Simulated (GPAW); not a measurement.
Planning a run of GPAW 26.7.0 on Mg2Ge (Fm-3m). The input:

```python
import json
import numpy as np
from gpaw.mpi import world
from gpaw.response.g0w0 import G0W0

gw = G0W0('full.gpw',
    filename='gw',
    kpts=[0, 5],
    bands=(10, 14),
    ecut=90,
    nbands=125,
    integrate_gamma='WS',
    ppa=True,
    xc='rALDA',
    fxc_mode='GWG')
gw.calculate()
res = {mode: {k: v for k, v in r.items() if k != 'sigma_eskwn'}
       for mode, r in gw.all_results.items()}

if world.rank == 0:
    with open('result.json', 'w') as f:
        json.dump(res, f, default=lambda x: x.tolist())
```

The database entry behind the starting cell differs from later determinations by our own check (0.1 to 0.3 % short, probably kX units), so it need not match the best structure at ambient conditions.

```sh
mpirun -n 4 gpaw python run.py
```

The stored states that it reads are on a 4×4×4 mesh. The structure is cubic, space group Fm-3m (No. 225). Conventional cell: a = 6.378 Å, b = 6.378 Å, c = 6.378 Å, α = 90.00°, β = 90.00°, γ = 90.00°. Mg has 4 Ge at 2.76 Å nearest. Nearest to Ge lie 8 Mg at 2.76 Å. Farther neighbours are not listed.

Question: Estimate wall time and host memory on 4 MPI ranks of Intel Xeon Platinum 8259CL at 2.50GHz (Skylake/Cascade Lake), shared host.

It took 2.9 min; on shared hardware allow 88 s to 5.9 min. Peak host memory was 3.0 GiB.

The screening grows as filled bands × empty bands × pairs of k points, times the square of the screening basis for the matrix.

[Paths, hosts, dates, memory and timing lines, banners, echoed tables and standing remarks are left out of the program output.]

[Logs are printed without paths, hosts, clocks, repeated set-up lines and the standing remarks that a program may print on its own settings, such as how far it seeks lower states.]

[Runs of the session that timed out or met a known fault of the program may be left out.]

[Hosts, paths, dates, database ids (printed as entryN), source tags and the programs' standing remarks are cut or masked in the printed files.]
